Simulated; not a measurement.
# Collinear magnetic orders of Mn2P

Does Mn2P prefer parallel or opposed moments?

Calculated with an electronic-structure code; PBE; plane-wave spin-polarised DFT, collinear, PAW, self-consistent single point; PAW set soft_1.

### 1. Set-up

Symmetry: P-62m, No. 189, hexagonal system. The conventional cell has a = 6.074 Å, b = 6.074 Å, c = 3.454 Å, α = 90.00°, β = 90.00°, γ = 120.00°. Nearest to Mn lie 5 P at 2.46 to 2.53 Å and 2 Mn at 2.69 Å. Mn has 4 P at 2.30 to 2.32 Å and 4 Mn at 2.68 to 2.69 Å nearest. P has 9 Mn at 2.32 to 2.46 Å nearest. P has 9 Mn at 2.30 to 2.53 Å nearest. Farther neighbours are not listed.

### 2. Run 1 (ferro ++++++)

The first start has every moment pointing the same way.

The input, input.yaml:

```yaml
crystal:
  lattice:
    - [6.074, 0.0, 0.0]
    - [-3.037, 5.2602383026, 0.0]
    - [0.0, 0.0, 3.454]
  atoms:
    - { symbol: Mn, position: [0.5943, 0.0, 0.5], spin: 3.5 }
    - { symbol: Mn, position: [0.4057, 0.4057, 0.5], spin: 3.5 }
    - { symbol: Mn, position: [0.0, 0.5943, 0.5], spin: 3.5 }
    - { symbol: Mn, position: [0.2546, 0.0, 0.0], spin: 3.5 }
    - { symbol: Mn, position: [0.7454, 0.7454, 0.0], spin: 3.5 }
    - { symbol: Mn, position: [0.0, 0.2546, 0.0], spin: 3.5 }
    - { symbol: P, position: [0.0, 0.0, 0.5] }
    - { symbol: P, position: [0.3333333333, 0.6666666667, 0.0] }
    - { symbol: P, position: [0.6666666667, 0.3333333333, 0.0] }
magnetization:
  spin_polarized: true
kpoints:
  mp_grid: { grid: [6, 6, 10] }
hamiltonian:
  xc: pbe
  pseudopotentials: { kind: paw, paw: { folder: soft_1 } }
scf:
  occupations: { method: fermi_dirac, width: 0.05 }
  lower_state_search: "off"
checkpoint:
  write: ground.run
  compress: false
  write_wavefunctions: false
  write_every: 100000
```

Started as:

```sh
dft run input.yaml --threads 4 --pin off --max-ram 15360MiB --backend cpu --events-out ev --progress --plain --runs-dir out
```

Numbers of over 12 decimals in the logs are rounded to 6 here.

Output:

```text
Engine: dft, aarch64-unknown-linux-gnu
Pseudopotentials: kind: paw
Pseudopotential: Mn, paw, valence charge 15, recommended cutoff 420 eV (normal), soft_1/Mn.paw
Pseudopotential: P, paw, valence charge 5, recommended cutoff 420 eV (normal), soft_1/P.paw
Functional definition: PBE
  parameter kappa = 0.804
  parameter beta = 0.066725
  exchange = pbe_x(kappa = kappa, mu = beta*pi^2/3)
  correlation = pbe_c(beta = beta)
Crystal: 9 atoms, lattice volume = 110.358 Å³
Basis set: ecut = 420 eV, 2165 PW (Γ)
Bands: 76, of which v1, the nominal top of the filled ones, is band 53 counted from 1 (52 counted from 0)
Symmetry: 12 space group operations
Space group: P-62m (ITA 189), of the structure as read, at distance tolerance 4.8e-5 Å
Magnetic group: BNS 189.221 (UNI 1451), of the structure as read, at distance tolerance 4.8e-5 Å
k-points: 42 of 360 (time reversal used)
Non-local potential: Mn, projectors of the file, l = 0: 3, l = 1: 2, l = 2: 3, l = 3: 1
Non-local potential: P, projectors of the file, l = 0: 2, l = 1: 2, l = 2: 1
PAW form: soft (Blöchl's): semilocal exchange-correlation on the pseudo side does not see the compensation charge
PAW one-centre angular grid: Mn, 590 points (default); XC on 64 Gauss nodes
PAW one-centre angular grid: P, 110 points (default); XC on 64 Gauss nodes
Initial density: superposition of atomic densities (chi_scale 0.1, normalization cell, long waves kept (reshape's long-wave potential 0.00 eV rms))
Starting moments: Σ|m| = 21 μB on 6 of 9 sites
Initial wavefunctions: pseudopotential atomic-orbital guess
Functional: x = pbe(κ = 0.804, μ = 0.219515), c = pbe(β = 0.066725)
SCF iter   1: F=—  HF=-25664.567808 eV  |F-HF|=—  |Δ(HF+E_count)|=         —  Δρ=9.27e-2 (↑3.14e-2 ↓9.27e-2)  dr2=1.10e1  dr2_m=2.75e0  M=15.712 μB ∫|m|=16.853 μB  β_m=0.30  ethr=3.10e-3  ⟨swp⟩=5.9  Hψ=23905  notcnv=0  defer=69
preconditioner: auto → Kerker (q_TF=auto, 2.706 Å⁻¹)  [metal: Δε(μ)=0.010 eV  Ē_g=7.863 eV  σ=0.050 eV  W_gap=0.05  n_scr=32 (ndim 8)  ℏωp=26.7 eV  f_vac=0.000  D(μ)=7.94/eV (n_scr^D=74)]
spin=Collinear: Kerker preconditioning applied to the charge; magnetization (m = ρ↑ − ρ↓) channel mixes plain (no charge-response kernel on spin).
SCF iter   2: F=—  HF=-25663.990088 eV  |F-HF|=—  |Δ(HF+E_count)|=   5.78e-1  Δρ=5.79e-2 (↑5.69e-2 ↓5.79e-2)  dr2=3.02e0  dr2_m=2.55e0  M=15.640 μB ∫|m|=16.749 μB  β_m=0.30  ethr=3.10e-3  ⟨swp⟩=2.2  Hψ=9937  notcnv=0  defer=721
Mixer restart at iter 2: flushing history
spin-set hold released at iteration 2 (the charge has settled, or the pull on large starting moments outlasts its swing): the magnetisation degrees of freedom join the quasi-Newton model from the next iteration; the mixer history was flushed
SCF iter   3: F=—  HF=-25664.193113 eV  |F-HF|=—  |Δ(HF+E_count)|=   2.03e-1  Δρ=5.82e-2 (↑3.42e-2 ↓5.82e-2)  dr2=4.02e0  dr2_m=1.75e0  M=15.361 μB ∫|m|=16.480 μB  β_m=0.41  ethr=2.88e-3  ⟨swp⟩=2.0  Hψ=7776  notcnv=0  defer=721
SCF iter   4: F=—  HF=-25664.498734 eV  |F-HF|=—  |Δ(HF+E_count)|=   3.06e-1  Δρ=5.19e-2 (↑5.19e-2 ↓3.70e-2)  dr2=4.94e0  dr2_m=8.48e-1  M=15.196 μB ∫|m|=16.179 μB  β_m=0.19  ethr=2.88e-3  ⟨swp⟩=2.4  Hψ=8789  notcnv=0  defer=733
SCF iter   5: F=—  HF=-25664.269231 eV  |F-HF|=—  |Δ(HF+E_count)|=   2.30e-1  Δρ=1.97e-2 (↑1.97e-2 ↓1.80e-2)  dr2=1.62e-1  dr2_m=3.33e-1  M=14.946 μB ∫|m|=15.937 μB  β_m=0.43  ethr=2.88e-3  ⟨swp⟩=2.1  Hψ=7967  notcnv=0  defer=731
SCF iter   6: F=—  HF=-25664.348444 eV  |F-HF|=—  |Δ(HF+E_count)|=   7.92e-2  Δρ=9.30e-3 (↑9.30e-3 ↓6.09e-3)  dr2=2.60e-2  dr2_m=5.59e-2  M=14.219 μB ∫|m|=15.154 μB  β_m=0.53  ethr=1.54e-4  ⟨swp⟩=2.1  Hψ=9873  notcnv=0  defer=736
SCF iter   7: F=—  HF=-25664.373287 eV  |F-HF|=—  |Δ(HF+E_count)|=   2.48e-2  Δρ=5.60e-3 (↑5.60e-3 ↓2.82e-3)  dr2=2.06e-2  dr2_m=1.57e-2  M=13.731 μB ∫|m|=14.609 μB  β_m=0.76  ethr=2.48e-5  ⟨swp⟩=2.0  Hψ=9609  notcnv=0  defer=756
SCF iter   8: F=—  HF=-25664.380164 eV  |F-HF|=—  |Δ(HF+E_count)|=   6.88e-3  Δρ=4.25e-3 (↑1.45e-3 ↓4.25e-3)  dr2=1.45e-2  dr2_m=6.59e-3  M=13.510 μB ∫|m|=14.360 μB  β_m=0.88  ethr=1.96e-5  ⟨swp⟩=2.1  Hψ=8877  notcnv=0  defer=756
SCF iter   9: F=—  HF=-25664.385010 eV  |F-HF|=—  |Δ(HF+E_count)|=   4.85e-3  Δρ=4.08e-3 (↑4.08e-3 ↓1.55e-3)  dr2=7.69e-3  dr2_m=7.54e-3  M=13.268 μB ∫|m|=14.103 μB  β_m=0.82  ethr=1.38e-5  ⟨swp⟩=2.0  Hψ=8705  notcnv=0  defer=763
[...]
SCF iter  34: F=—  HF=-25664.394311 eV  |F-HF|=—  |Δ(HF+E_count)|=   5.87e-3  Δρ=1.14e-3 (↑1.14e-3 ↓1.03e-3)  dr2=1.92e-4  dr2_m=1.12e-3  M=12.565 μB ∫|m|=13.360 μB  ethr=1.08e-7  ⟨swp⟩=1.0  Hψ=20660  notcnv=0
Mixer restart at iter 34: flushing history
iteration 34: the SCF's residuals had fallen too slowly under its mixing. It goes on by minimising its free energy, and can end on another state than longer mixing would; under `scf.algorithm: density_mixing` no SCF does so, but by `scf.convergence.dm_fallback`
SCF iter  35: F=—  HF=-25664.419863 eV  |F-HF|=—  |Δ(HF+E_count)|=   2.56e-2  Δρ=2.68e-3 (↑1.71e-3 ↓2.68e-3)  dr2=3.51e-3  dr2_m=3.86e-3  M=10.924 μB ∫|m|=11.653 μB  ethr=1.08e-7  ⟨swp⟩=7.7  Hψ=43807  notcnv=0
SCF iter  36: F=—  HF=-25664.479843 eV  |F-HF|=—  |Δ(HF+E_count)|=   6.00e-2  Δρ=7.98e-4 (↑7.98e-4 ↓6.71e-4)  dr2=7.61e-4  dr2_m=4.15e-4  M=8.541 μB ∫|m|=10.017 μB  ethr=1.08e-7  ⟨swp⟩=6.5  Hψ=33496  notcnv=0
SCF iter  37: F=—  HF=-25664.480344 eV  |F-HF|=—  |Δ(HF+E_count)|=   5.01e-4  Δρ=1.48e-4 (↑8.33e-5 ↓1.48e-4)  dr2=1.79e-5  dr2_m=8.28e-6  M=8.417 μB ∫|m|=10.083 μB  ethr=1.08e-7  ⟨swp⟩=4.8  Hψ=25235  notcnv=0
SCF iter  38: F=—  HF=-25664.480359 eV  |F-HF|=—  |Δ(HF+E_count)|=   1.55e-5  Δρ=5.06e-5 (↑5.06e-5 ↓2.27e-5)  dr2=4.75e-6  dr2_m=2.60e-7  M=8.394 μB ∫|m|=10.099 μB  ethr=1.71e-8  ⟨swp⟩=3.1  Hψ=21098  notcnv=0
SCF iter  39: F=—  HF=-25664.480359 eV  |F-HF|=—  |Δ(HF+E_count)|=   1.56e-8  Δρ=2.74e-5 (↑1.54e-5 ↓2.74e-5)  dr2=8.80e-7  dr2_m=3.61e-7  M=8.393 μB ∫|m|=10.100 μB  ethr=4.52e-9  ⟨swp⟩=2.0  Hψ=17944  notcnv=0
SCF iter  40: F=—  HF=-25664.480360 eV  |F-HF|=—  |Δ(HF+E_count)|=   4.05e-7  Δρ=8.61e-6 (↑7.91e-6 ↓8.61e-6)  dr2=3.26e-7  dr2_m=4.60e-9  M=8.389 μB ∫|m|=10.104 μB  ethr=8.38e-10  ⟨swp⟩=2.0  Hψ=18013  notcnv=0
SCF iter  41: F=-25664.480360 eV  HF=-25664.480360 eV  |F-HF|=1.08e-8  |Δ(HF+E_count)|=   1.11e-8  Δρ=3.39e-6 (↑3.39e-6 ↓1.47e-6)  dr2=1.22e-8  dr2_m=3.88e-9  M=8.389 μB ∫|m|=10.104 μB  ethr=9.52e-11  ⟨swp⟩=1.1  Hψ=13266  notcnv=0
SCF iter  42: F=-25664.480360 eV  HF=-25664.480360 eV  |F-HF|=1.07e-8  |Δ(HF+E_count)|=  2.91e-11  Δρ=3.37e-6 (↑3.37e-6 ↓1.47e-6)  dr2=1.21e-8  dr2_m=3.86e-9  M=8.389 μB ∫|m|=10.104 μB  ethr=1.17e-11  ⟨swp⟩=1.0  Hψ=16951  notcnv=0
SCF 1 converged in 42 iterations: F = -25664.480360 eV  dr2 = 1.21e-8
  greatest PAW one-centre occupation: 1.000 electrons in one spin orbital (limit 2), on the Mn atom at site 2 (counted from 0), in its partial waves of l = 1
SCF converged after 42 iterations
Stability not told: the lowest value that the SCF's own minimisation read on its close, 1.1e-1 (residual 7.4e-6), is positive but too near zero to vouch for directions that it does not look along: no lower mode is shown, and none is ruled out
Magnetization: 8.3886 μB (56.6943 up, 48.3057 down)
Absolute magnetization: 10.5594 μB (∫|ρ↑−ρ↓|, with the PAW one-centre terms)
Spin contamination: 1.1572 ħ² per cell (⟨S²⟩ above its minimum at these occupations)
Per-site moments (μB) at R_I (Å): [(2.815324, 1.016491), (2.815324, 1.016491), (2.815324, 1.016491), (-0.074639, 0.949308), (-0.074639, 0.949308), (-0.074639, 0.949308), (-0.012717, 0.956254), (-0.044419, 0.949308), (-0.044419, 0.949308)]
Free energy (F): -25664.480360 eV
Harris-Foulkes:  -25664.480360 eV  (|F-HF|=1.07e-8)
Internal energy: -25664.419718 eV  (E = F + TS)
E sigma→0 (E₀):  -25664.450039 eV
Entropy (-TS):   -0.060642 eV (-6.738 meV/atom)
Fermi energy:    16.381768 eV
--- Per-component energies (eV) ---
  E_band       = -1177.091073
  E_kinetic    = 2137.162213
  E_local      = -13167.571762  (includes V_loc(G=0)·N_el)
  E_nonlocal   = 2844.364963
  E_hartree    = 5085.582903
  E_xc         = -882.372075
  E_vxc        = -1032.509711  (∫ρ·V_xc dr)
  E_paw        = -9641.642461  (= ΣΔE_a)
  E_vpaw       = -2129.716816  (= ΣTr[D̂ρ^β])
  E_aug_tail   = 0.000608  (compensation charges beyond the density's cutoff)
  E_ewald      = -12039.944106
  E_smearing   = -0.060642  (= −TS)
  E_closure    = 0.000000  (closes the sum)
  Σ components = -25664.480360   (vs F -25664.480360, Δ=0.00e0)
--- Band table (eV; the first three rows and the last of 84) ---
  k-point 0 ↑: bands = [... 49 lower, 15.0875, 15.2181, 15.2181, 15.4286, 15.4286, 15.6619, 15.7251, 16.6911, ... 19 higher]
  k-point 1 ↑: bands = [... 49 lower, 15.1625, 15.2388, 15.2388, 15.3783, 15.4420, 15.4420, 16.0523, 16.6446, ... 19 higher]
  k-point 2 ↑: bands = [... 49 lower, 14.9887, 15.2145, 15.2145, 15.5124, 15.5124, 15.5900, 16.3550, 16.4362, ... 19 higher]
  k-point 41 ↓: bands = [... 49 lower, 16.4335, 16.7308, 17.2064, 17.4081, 17.4081, 17.6170, 17.6391, 17.6391, ... 19 higher]
```

Elapsed: 3.7 min, on 4 threads of Arm Neoverse V2, shared host; peak memory 2.1 GiB; 15 min of CPU time.

Site moment by atom:

```
atom  site moment (μB)
 Mn1              2.82
 Mn2              2.82
 Mn3              2.82
 Mn4             -0.07
 Mn5             -0.07
 Mn6             -0.07
  P7             -0.01
  P8             -0.04
  P9             -0.04
```

The run ends ferromagnetic, with moments up to 2.82 μB; some typed moments fell under 0.15 μB.

### 3. Run 2 (antiferro ++−−−+)

Now an order with opposed moments, at the same cutoff and smearing.

input.yaml, the sections that differ from step 2:

```yaml
crystal:
  lattice:
    - [6.074, 0.0, 0.0]
    - [-3.037, 5.2602383026, 0.0]
    - [0.0, 0.0, 3.454]
  atoms:
    - { symbol: Mn, position: [0.5943, 0.0, 0.5], spin: 3.5 }
    - { symbol: Mn, position: [0.4057, 0.4057, 0.5], spin: 3.5 }
    - { symbol: Mn, position: [0.0, 0.5943, 0.5], spin: -3.5 }
    - { symbol: Mn, position: [0.2546, 0.0, 0.0], spin: -3.5 }
    - { symbol: Mn, position: [0.7454, 0.7454, 0.0], spin: -3.5 }
    - { symbol: Mn, position: [0.0, 0.2546, 0.0], spin: 3.5 }
    - { symbol: P, position: [0.0, 0.0, 0.5] }
    - { symbol: P, position: [0.3333333333, 0.6666666667, 0.0] }
    - { symbol: P, position: [0.6666666667, 0.3333333333, 0.0] }
# magnetization, kpoints, hamiltonian, scf, checkpoint: as in step 2
```

Output:

```text
[...]
Crystal: 9 atoms, lattice volume = 110.358 Å³
Basis set: ecut = 420 eV, 2165 PW (Γ)
Bands: 76, of which v1, the nominal top of the filled ones, is band 53 counted from 1 (52 counted from 0)
Symmetry: 4 space group operations
[...]
k-points: 78 of 360 (time reversal used)
[...]
Starting moments: Σ|m| = 21 μB on 6 of 9 sites
Starting magnetic order: compensated ferrimagnet; no operation exchanges its spin sublattices
[...]
SCF iter   1: F=—  HF=-25664.402099 eV  |F-HF|=—  |Δ(HF+E_count)|=         —  Δρ=7.16e-2 (↑7.16e-2 ↓5.39e-2)  dr2=1.05e1  dr2_m=2.11e0  M=0.836 μB ∫|m|=17.440 μB  β_m=0.30  ethr=3.10e-3  ⟨swp⟩=5.2  Hψ=42603  notcnv=0  defer=551
[...]
SCF iter  51: F=-25664.593009 eV  HF=-25664.593009 eV  |F-HF|=2.14e-8  |Δ(HF+E_count)|=  2.33e-10  Δρ=2.17e-6 (↑1.52e-6 ↓2.17e-6)  dr2=2.38e-8  dr2_m=8.70e-10  M=3.458 μB ∫|m|=12.699 μB  ethr=2.32e-11  ⟨swp⟩=1.0  Hψ=32335  notcnv=0
WARN: the starting moments were not kept: 3 of 6 ended reversed and 3 kept their direction, counting a site from 0.1 of the cell's largest site moment. The largest reversed, site 5 (counted from 0, in the order of the report's site_moments_mub), started with +3.5 μB and closes at -1.2e0 μB in its sphere. The starting moments cancel, and the net magnetisation is 3.5e0 μB in size, over 0.1 of its absolute magnetisation [...]
SCF 1 converged in 51 iterations: F = -25664.593009 eV  dr2 = 2.38e-8
[...]
SCF converged after 51 iterations
Magnetization: 3.4578 μB (54.2289 up, 50.7711 down)
Absolute magnetization: 12.6994 μB (∫|ρ↑−ρ↓|, with the PAW one-centre terms)
[...]
Per-site moments (μB) at R_I (Å): [(2.752189, 1.016491), (2.752189, 1.016491), (-2.891934, 1.016491), (1.006028, 0.949308), (1.006028, 0.949308), (-1.207191, 0.949308), (-0.015129, 0.956254), (-0.028544, 0.949308), (-0.028544, 0.949308)]
Free energy (F): -25664.593009 eV
[...]
Internal energy: -25664.540578 eV  (E = F + TS)
E sigma→0 (E₀):  -25664.566793 eV
Entropy (-TS):   -0.052431 eV (-5.826 meV/atom)
Fermi energy:    16.319093 eV
[...]
--- Band table (eV; the first three rows and the last of 156) ---
  k-point 0 ↑: bands = [... 49 lower, 15.2880, 15.6529, 15.8006, 15.8531, 16.0964, 16.4862, 16.6193, 17.0353, ... 19 higher]
  k-point 1 ↑: bands = [... 49 lower, 15.3202, 15.6295, 15.6700, 15.8275, 16.2202, 16.4730, 16.6483, 16.9902, ... 19 higher]
  k-point 2 ↑: bands = [... 49 lower, 15.3962, 15.5771, 15.6567, 15.7648, 16.3775, 16.4098, 16.6944, 16.9067, ... 19 higher]
  k-point 77 ↓: bands = [... 49 lower, 15.7610, 16.1897, 16.4065, 16.6767, 16.9433, 17.1508, 17.6210, 17.6335, ... 19 higher]
```

The job ended after 6.2 min (4 threads; peak memory 3.7 GiB).

Site moment by atom:

```
atom  site moment (μB)
 Mn1              2.75
 Mn2              2.75
 Mn3             -2.89
 Mn4              1.01
 Mn5              1.01
 Mn6             -1.21
  P7             -0.02
  P8             -0.03
  P9             -0.03
```

The run ends ferrimagnetic, with moments up to 2.89 μB; some typed moments turned over, 12.5 meV an atom below the first run in free energy.

### 4. Run 3 (antiferro +++−−−)

A self-consistent run from these starting moments shows which magnetic state they lead to.

input.yaml, the sections that differ from step 3:

```yaml
crystal:
  lattice:
    - [6.074, 0.0, 0.0]
    - [-3.037, 5.2602383026, 0.0]
    - [0.0, 0.0, 3.454]
  atoms:
    - { symbol: Mn, position: [0.5943, 0.0, 0.5], spin: 3.5 }
    - { symbol: Mn, position: [0.4057, 0.4057, 0.5], spin: 3.5 }
    - { symbol: Mn, position: [0.0, 0.5943, 0.5], spin: 3.5 }
    - { symbol: Mn, position: [0.2546, 0.0, 0.0], spin: -3.5 }
    - { symbol: Mn, position: [0.7454, 0.7454, 0.0], spin: -3.5 }
    - { symbol: Mn, position: [0.0, 0.2546, 0.0], spin: -3.5 }
    - { symbol: P, position: [0.0, 0.0, 0.5] }
    - { symbol: P, position: [0.3333333333, 0.6666666667, 0.0] }
    - { symbol: P, position: [0.6666666667, 0.3333333333, 0.0] }
# magnetization, kpoints, hamiltonian, scf, checkpoint: as in step 3
```

Output:

```text
[...]
Crystal: 9 atoms, lattice volume = 110.358 Å³
Basis set: ecut = 420 eV, 2165 PW (Γ)
Bands: 76, of which v1, the nominal top of the filled ones, is band 53 counted from 1 (52 counted from 0)
Symmetry: 12 space group operations
[...]
k-points: 42 of 360 (time reversal used)
[...]
Starting moments: Σ|m| = 21 μB on 6 of 9 sites
[...]
Per-site moments (μB) at R_I (Å): [(2.815343, 1.016491), (2.815343, 1.016491), (2.815343, 1.016491), (-0.074795, 0.949308), (-0.074795, 0.949308), (-0.074795, 0.949308), (-0.012712, 0.956254), (-0.044413, 0.949308), (-0.044413, 0.949308)]
Free energy (F): -25664.480360 eV
[...]
Internal energy: -25664.419714 eV  (E = F + TS)
E sigma→0 (E₀):  -25664.450037 eV
Entropy (-TS):   -0.060645 eV (-6.738 meV/atom)
Fermi energy:    16.381745 eV
[...]
[key lines of the parts left out:]
SCF converged after 27 iterations
Magnetization: 8.3882 μB (56.6941 up, 48.3059 down)
```

Run time: 42 s. Hardware: 4 threads; peak memory 0.76 GiB; 2.7 min of CPU time.

Site moment by atom:

```csv
atom,site moment (μB)
Mn1,2.82
Mn2,2.82
Mn3,2.82
Mn4,-0.07
Mn5,-0.07
Mn6,-0.07
P7,-0.01
P8,-0.04
P9,-0.04
```

The run ends ferromagnetic, with moments up to 2.82 μB; some typed moments fell under 0.15 μB.

[end of part 1 of 2]

[Logs and program files are shortened in this print: banners, set-up blocks, solver, clock and traceback lines can be left out without a mark of their own.]

[Logs are printed without paths, hosts, clocks, repeated set-up lines and the standing remarks that a program may print on its own settings, such as how far it seeks lower states.]

[Hosts, paths, dates, database ids (printed as entryN), source tags and the programs' standing remarks are cut or masked in the printed files.]

[Where a cell is said to come from a database of computed structures, the database is the Materials Project.]
